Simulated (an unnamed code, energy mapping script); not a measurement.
## NaVS2: exchange couplings from total energies

Wanted: the magnetic order of NaVS2, its couplings and an estimate of its ordering temperature, by PBE+U (3.84 eV).

Program: the unnamed code. Level of theory: PBE with U = 3.84 eV on V d, ortho-atomic projectors, k-point spacing 0.55 1/Å, high accuracy preset; plane waves, U on orthogonalised atomic orbitals unless named otherwise, collinear spin, no spin–orbit coupling. Results are calculated unless marked as measured.

Most raw output is cut from this account.

## Step 1: Starting point

It takes space group R-3m (No. 166, trigonal). The conventional cell has a = 3.599 Å, b = 3.599 Å, c = 19.383 Å, α = 90.00°, β = 90.00°, γ = 120.00°. Nearest to Na lie 6 S at 2.81 Å. Nearest to V lie 6 S at 2.47 Å. S has 3 V at 2.47 Å and 3 Na at 2.81 Å nearest. Farther neighbours and most contacts between anions are not listed.

The cell comes from a database of computed structures, and need not be the one that the compound takes in experiment.

The U corrects the self-interaction that lets semilocal functionals spread d and f electrons too far. Its value here is typed, not computed. Settings are also changed on purpose: k-point spacing 0.55 1/Å, high accuracy preset.

## Step 2: A run to fix the orbital filling

A corrected shell can settle in several orbital fillings. One parallel run, with an occupation width a fifth wider than the orders use, therefore is to supply the occupation matrices. All orders start from them.

The input, input.yaml:

```yaml
crystal:
  lattice:
    - [1.79930101, 1.038826923, 6.461054698]
    - [-1.79930101, 1.038826923, 6.461054698]
    - [0.0, -2.077653845, 6.461054698]
  atoms:
    - { symbol: Na, position: [0.5, 0.5, 0.5] }
    - { symbol: V, position: [0.0, 0.0, 0.0], spin: 2.0 }
    - { symbol: S, position: [0.26437887, 0.26437887, 0.26437887] }
    - { symbol: S, position: [0.73562113, 0.73562113, 0.73562113] }
magnetization:
  spin_polarized: true
kpoints:
  mp_grid: { grid: [4, 4, 4] }
hamiltonian:
  xc: pbe
  hubbard:
    sites: [{ species: V, l: d, u_eff: 3.84 }]
    projectors: ortho-atomic
scf:
  occupations: { method: fermi_dirac, width: 0.06 }
output:
  eigenvalues: true
accuracy: high
```

The run is started by

```bash
$ dft run input.yaml --threads 4 --pin off --max-ram 8192MiB --backend cpu --events-out ev --progress --plain --runs-dir out
```

Run time: 30 s. Hardware: 4 threads of Arm Neoverse N1, shared host; peak memory 0.59 GiB; 1.9 min of CPU time.

The run finished with changed settings (spacing = 0.55 and acc = "high"); it serves as a test.

## Step 3: Order 1: parallel, cell A of 8 atoms

Each cell gets its own parallel run on the same mesh, so that most of the mesh error cancels in the differences.

The input, input.yaml:

```yaml
crystal:
  lattice:
    - [-1.79930101, 3.116480768, 0.0]
    - [-5.39790303, -3.116480768, 0.0]
    - [1.79930101, 1.038826923, 6.461054698]
  atoms:
    - { symbol: Na, position: [0.5, 0.0, 0.5] }
    - { symbol: Na, position: [0.0, 0.5, 0.5] }
    - { symbol: V, position: [0.5, 0.5, 0.0], spin: 2.0 }
    - { symbol: V, position: [0.0, 0.0, 0.0], spin: 2.0 }
    - { symbol: S, position: [0.5, 0.76437887, 0.79313661] }
    - { symbol: S, position: [0.0, 0.26437887, 0.79313661] }
    - { symbol: S, position: [0.5, 0.23562113, 0.20686339] }
    - { symbol: S, position: [0.0, 0.73562113, 0.20686339] }
magnetization:
  spin_polarized: true
kpoints:
  mp_grid: { grid: [4, 2, 2] }
hamiltonian:
  xc: pbe
  hubbard:
    sites:
      - { species: V, l: d, u_eff: 3.84 }
      - { site: 2, l: d, u_eff: 3.84, starting_ns: [{ spin: up, occupation_matrix: v2_major }, { spin: down, occupation_matrix: v2_minor }] }
      - { site: 3, l: d, u_eff: 3.84, starting_ns: [{ spin: up, occupation_matrix: v2_major }, { spin: down, occupation_matrix: v2_minor }] }
    projectors: ortho-atomic
    occupation_matrices:
      v2_major:
        matrix:
          - [0.939, -0.137, 0.079, 0.054, -0.094]
          - [-0.137, 0.367, 0.091, 0.154, -0.013]
          - [0.079, 0.091, 0.471, 0.165, 0.154]
          - [0.054, 0.154, 0.165, 0.685, 0.283]
          - [-0.094, -0.013, 0.154, 0.283, 0.358]
      v2_minor:
        matrix:
          - [0.048, 0.0, 0.0, -0.002, 0.004]
          - [0.0, 0.178, -0.002, -0.004, -0.089]
          - [0.0, -0.002, 0.176, -0.094, -0.004]
          - [-0.002, -0.004, -0.094, 0.127, -0.002]
          - [0.004, -0.089, -0.004, -0.002, 0.13]
scf:
  occupations: { method: fermi_dirac, width: 0.05 }
output:
  eigenvalues: true
accuracy: high
```

Elapsed: 14 s, on 4 threads; peak memory 0.58 GiB.

The run ends ferromagnetic.

## Step 4: Order 2: compensated +−, cell A of 8 atoms

This order reverses 4 of the 6 neighbours at 3.60 Å, 4 of the 6 neighbours at 6.23 Å and 4 of the 6 neighbours at 6.79 Å, counted for an average magnetic atom.

Edit input.yaml of step 3 so:

```diff
@@ -9,3 +9,3 @@
     - { symbol: V, position: [0.5, 0.5, 0.0], spin: 2.0 }
-    - { symbol: V, position: [0.0, 0.0, 0.0], spin: 2.0 }
+    - { symbol: V, position: [0.0, 0.0, 0.0], spin: -2.0 }
     - { symbol: S, position: [0.5, 0.76437887, 0.79313661] }
@@ -24,3 +24,3 @@
       - { site: 2, l: d, u_eff: 3.84, starting_ns: [{ spin: up, occupation_matrix: v2_major }, { spin: down, occupation_matrix: v2_minor }] }
-      - { site: 3, l: d, u_eff: 3.84, starting_ns: [{ spin: up, occupation_matrix: v2_major }, { spin: down, occupation_matrix: v2_minor }] }
+      - { site: 3, l: d, u_eff: 3.84, starting_ns: [{ spin: up, occupation_matrix: v2_minor }, { spin: down, occupation_matrix: v2_major }] }
     projectors: ortho-atomic
```

The job ended after 8.3 s (4 threads; peak memory 0.56 GiB; 32 s of CPU time).

The run ends antiferromagnetic, 12.15 meV a magnetic atom above the parallel order of its cell.

## Step 5: Run 3 (parallel; cell B, 12 atoms)

A new cell needs its own zero of energy.

The input, input.yaml:

```yaml
crystal:
  lattice:
    - [-5.39790303, -3.116480768, 0.0]
    - [-5.39790303, 3.116480768, 0.0]
    - [-1.79930101, -1.038826923, -6.461054698]
  atoms:
    - { symbol: Na, position: [0.166666667, 0.666666667, 0.5] }
    - { symbol: Na, position: [0.833333333, 0.333333333, 0.5] }
    - { symbol: Na, position: [0.5, 0.0, 0.5] }
    - { symbol: V, position: [0.666666667, 0.666666667, 0.0], spin: 2.0 }
    - { symbol: V, position: [0.333333333, 0.333333333, 0.0], spin: 2.0 }
    - { symbol: V, position: [0.0, 0.0, 0.0], spin: 2.0 }
    - { symbol: S, position: [0.931045537, 0.666666667, 0.20686339] }
    - { symbol: S, position: [0.597712203, 0.333333333, 0.20686339] }
    - { symbol: S, position: [0.26437887, 0.0, 0.20686339] }
    - { symbol: S, position: [0.402287797, 0.666666667, 0.79313661] }
    - { symbol: S, position: [0.068954463, 0.333333333, 0.79313661] }
    - { symbol: S, position: [0.73562113, 0.0, 0.79313661] }
magnetization:
  spin_polarized: true
kpoints:
  mp_grid: { grid: [3, 3, 2] }
hamiltonian:
  xc: pbe
  hubbard:
    sites:
      - { species: V, l: d, u_eff: 3.84 }
      - { site: 3, l: d, u_eff: 3.84, starting_ns: [{ spin: up, occupation_matrix: v2_major }, { spin: down, occupation_matrix: v2_minor }] }
      - { site: 4, l: d, u_eff: 3.84, starting_ns: [{ spin: up, occupation_matrix: v2_major }, { spin: down, occupation_matrix: v2_minor }] }
      - { site: 5, l: d, u_eff: 3.84, starting_ns: [{ spin: up, occupation_matrix: v2_major }, { spin: down, occupation_matrix: v2_minor }] }
    projectors: ortho-atomic
    occupation_matrices:
      v2_major:
        matrix:
          - [0.939, -0.137, 0.079, 0.054, -0.094]
          - [-0.137, 0.367, 0.091, 0.154, -0.013]
          - [0.079, 0.091, 0.471, 0.165, 0.154]
          - [0.054, 0.154, 0.165, 0.685, 0.283]
          - [-0.094, -0.013, 0.154, 0.283, 0.358]
      v2_minor:
        matrix:
          - [0.048, 0.0, 0.0, -0.002, 0.004]
          - [0.0, 0.178, -0.002, -0.004, -0.089]
          - [0.0, -0.002, 0.176, -0.094, -0.004]
          - [-0.002, -0.004, -0.094, 0.127, -0.002]
          - [0.004, -0.089, -0.004, -0.002, 0.13]
scf:
  occupations: { method: fermi_dirac, width: 0.05 }
output:
  eigenvalues: true
accuracy: high
```

Elapsed: 17 s, on 4 threads; peak memory 0.81 GiB.

The run ends ferromagnetic. For each magnetic atom its energy differs from the parallel run of the first cell by -13.66 meV, an error that one common reference would have brought in.

## Step 6: Run 4 (uncompensated ++−; cell B, 12 atoms)

This order reverses 4 of the 6 neighbours at 3.60 Å, 0 of the 6 neighbours at 6.23 Å and 2.67 of the 6 neighbours at 6.79 Å, counted for an average magnetic atom.

Edit input.yaml of step 5 so:

```diff
@@ -11,3 +11,3 @@
     - { symbol: V, position: [0.333333333, 0.333333333, 0.0], spin: 2.0 }
-    - { symbol: V, position: [0.0, 0.0, 0.0], spin: 2.0 }
+    - { symbol: V, position: [0.0, 0.0, 0.0], spin: -2.0 }
     - { symbol: S, position: [0.931045537, 0.666666667, 0.20686339] }
@@ -29,3 +29,3 @@
       - { site: 4, l: d, u_eff: 3.84, starting_ns: [{ spin: up, occupation_matrix: v2_major }, { spin: down, occupation_matrix: v2_minor }] }
-      - { site: 5, l: d, u_eff: 3.84, starting_ns: [{ spin: up, occupation_matrix: v2_major }, { spin: down, occupation_matrix: v2_minor }] }
+      - { site: 5, l: d, u_eff: 3.84, starting_ns: [{ spin: up, occupation_matrix: v2_minor }, { spin: down, occupation_matrix: v2_major }] }
     projectors: ortho-atomic
```

The job ended after 28 s (4 threads; peak memory 0.84 GiB).

The run ends ferrimagnetic, 11.45 meV a magnetic atom above the parallel order of its cell.

## Step 7: Order 5: parallel, cell C of 8 atoms

The parallel order again, as the reference for this cell.

The input, input.yaml:

```yaml
crystal:
  lattice:
    - [1.79930101, -3.116480768, 0.0]
    - [3.59860202, 0.0, 0.0]
    - [1.79930101, -1.038826922, 12.922109396]
  atoms:
    - { symbol: Na, position: [0.75, 0.75, 0.75] }
    - { symbol: Na, position: [0.25, 0.25, 0.25] }
    - { symbol: V, position: [0.0, 0.0, 0.0], spin: 2.0 }
    - { symbol: V, position: [0.5, 0.5, 0.5], spin: 2.0 }
    - { symbol: S, position: [0.867810565, 0.867810565, 0.396568305] }
    - { symbol: S, position: [0.367810565, 0.367810565, 0.896568305] }
    - { symbol: S, position: [0.632189435, 0.632189435, 0.103431695] }
    - { symbol: S, position: [0.132189435, 0.132189435, 0.603431695] }
magnetization:
  spin_polarized: true
kpoints:
  mp_grid: { grid: [4, 4, 4] }
hamiltonian:
  xc: pbe
  hubbard:
    sites:
      - { species: V, l: d, u_eff: 3.84 }
      - { site: 2, l: d, u_eff: 3.84, starting_ns: [{ spin: up, occupation_matrix: v2_major }, { spin: down, occupation_matrix: v2_minor }] }
      - { site: 3, l: d, u_eff: 3.84, starting_ns: [{ spin: up, occupation_matrix: v2_major }, { spin: down, occupation_matrix: v2_minor }] }
    projectors: ortho-atomic
    occupation_matrices:
      v2_major:
        matrix:
          - [0.939, -0.137, 0.079, 0.054, -0.094]
          - [-0.137, 0.367, 0.091, 0.154, -0.013]
          - [0.079, 0.091, 0.471, 0.165, 0.154]
          - [0.054, 0.154, 0.165, 0.685, 0.283]
          - [-0.094, -0.013, 0.154, 0.283, 0.358]
      v2_minor:
        matrix:
          - [0.048, 0.0, 0.0, -0.002, 0.004]
          - [0.0, 0.178, -0.002, -0.004, -0.089]
          - [0.0, -0.002, 0.176, -0.094, -0.004]
          - [-0.002, -0.004, -0.094, 0.127, -0.002]
          - [0.004, -0.089, -0.004, -0.002, 0.13]
scf:
  occupations: { method: fermi_dirac, width: 0.05 }
output:
  eigenvalues: true
accuracy: high
```

The job ended after 16 s (4 threads; peak memory 0.75 GiB).

The run ends ferromagnetic. For each magnetic atom its energy differs from the parallel run of the first cell by 9.98 meV, an error that one common reference would have brought in.

## Step 8: Compensated +− start in cell C (8 atoms)

This order reverses 0 of the 6 neighbours at 3.60 Å, 0 of the 6 neighbours at 6.23 Å and 6 of the 6 neighbours at 6.79 Å, counted for an average magnetic atom.

Edit input.yaml of step 7 so:

```diff
@@ -9,3 +9,3 @@
     - { symbol: V, position: [0.0, 0.0, 0.0], spin: 2.0 }
-    - { symbol: V, position: [0.5, 0.5, 0.5], spin: 2.0 }
+    - { symbol: V, position: [0.5, 0.5, 0.5], spin: -2.0 }
     - { symbol: S, position: [0.867810565, 0.867810565, 0.396568305] }
@@ -24,3 +24,3 @@
       - { site: 2, l: d, u_eff: 3.84, starting_ns: [{ spin: up, occupation_matrix: v2_major }, { spin: down, occupation_matrix: v2_minor }] }
-      - { site: 3, l: d, u_eff: 3.84, starting_ns: [{ spin: up, occupation_matrix: v2_major }, { spin: down, occupation_matrix: v2_minor }] }
+      - { site: 3, l: d, u_eff: 3.84, starting_ns: [{ spin: up, occupation_matrix: v2_minor }, { spin: down, occupation_matrix: v2_major }] }
     projectors: ortho-atomic
```

It took 8.6 s on 4 threads; peak memory 0.74 GiB.

The run ends antiferromagnetic, 0.04 meV a magnetic atom above the parallel order of its cell.

## Step 9: Run 7 (parallel; cell D, 8 atoms)

This run holds the same structure in another cell (b 3.599 → 6.233 Å, c 13.088 → 6.787 Å, α 82.1 → 98.8°, β 82.1 → 105.4°, γ 60.0 → 90.0°).

The input, input.yaml:

```yaml
crystal:
  lattice:
    - [-3.59860202, 0.0, 0.0]
    - [0.0, 6.232961536, 0.0]
    - [1.79930101, -1.038826923, -6.461054698]
  atoms:
    - { symbol: Na, position: [0.25, 0.75, 0.5] }
    - { symbol: Na, position: [0.75, 0.25, 0.5] }
    - { symbol: V, position: [0.0, 0.0, 0.0], spin: 2.0 }
    - { symbol: V, position: [0.5, 0.5, 0.0], spin: 2.0 }
    - { symbol: S, position: [0.603431695, 0.867810565, 0.20686339] }
    - { symbol: S, position: [0.103431695, 0.367810565, 0.20686339] }
    - { symbol: S, position: [0.896568305, 0.632189435, 0.79313661] }
    - { symbol: S, position: [0.396568305, 0.132189435, 0.79313661] }
magnetization:
  spin_polarized: true
kpoints:
  mp_grid: { grid: [4, 2, 4] }
hamiltonian:
  xc: pbe
  hubbard:
    sites:
      - { species: V, l: d, u_eff: 3.84 }
      - { site: 2, l: d, u_eff: 3.84, starting_ns: [{ spin: up, occupation_matrix: v2_major }, { spin: down, occupation_matrix: v2_minor }] }
      - { site: 3, l: d, u_eff: 3.84, starting_ns: [{ spin: up, occupation_matrix: v2_major }, { spin: down, occupation_matrix: v2_minor }] }
    projectors: ortho-atomic
    occupation_matrices:
      v2_major:
        matrix:
          - [0.939, -0.137, 0.079, 0.054, -0.094]
          - [-0.137, 0.367, 0.091, 0.154, -0.013]
          - [0.079, 0.091, 0.471, 0.165, 0.154]
          - [0.054, 0.154, 0.165, 0.685, 0.283]
          - [-0.094, -0.013, 0.154, 0.283, 0.358]
      v2_minor:
        matrix:
          - [0.048, 0.0, 0.0, -0.002, 0.004]
          - [0.0, 0.178, -0.002, -0.004, -0.089]
          - [0.0, -0.002, 0.176, -0.094, -0.004]
          - [-0.002, -0.004, -0.094, 0.127, -0.002]
          - [0.004, -0.089, -0.004, -0.002, 0.13]
scf:
  occupations: { method: fermi_dirac, width: 0.05 }
output:
  eigenvalues: true
accuracy: high
```

Wall time 19 s (4 threads); peak memory 0.62 GiB.

The run ends ferromagnetic. For each magnetic atom its energy differs from the parallel run of the first cell by -3.28 meV, an error that one common reference would have brought in.

(Part 1 of 2 ends here.)

[Logs and program files are shortened in this print: banners, set-up blocks, solver, clock and traceback lines can be left out without a mark of their own.]

[Logs are printed without paths, hosts, clocks, repeated set-up lines and the standing remarks that a program may print on its own settings, such as how far it seeks lower states.]

[Hosts, paths, dates, database ids (printed as entryN), source tags and the programs' standing remarks are cut or masked in the printed files.]

[Where a cell is said to come from a database of computed structures, the database is the Materials Project.]
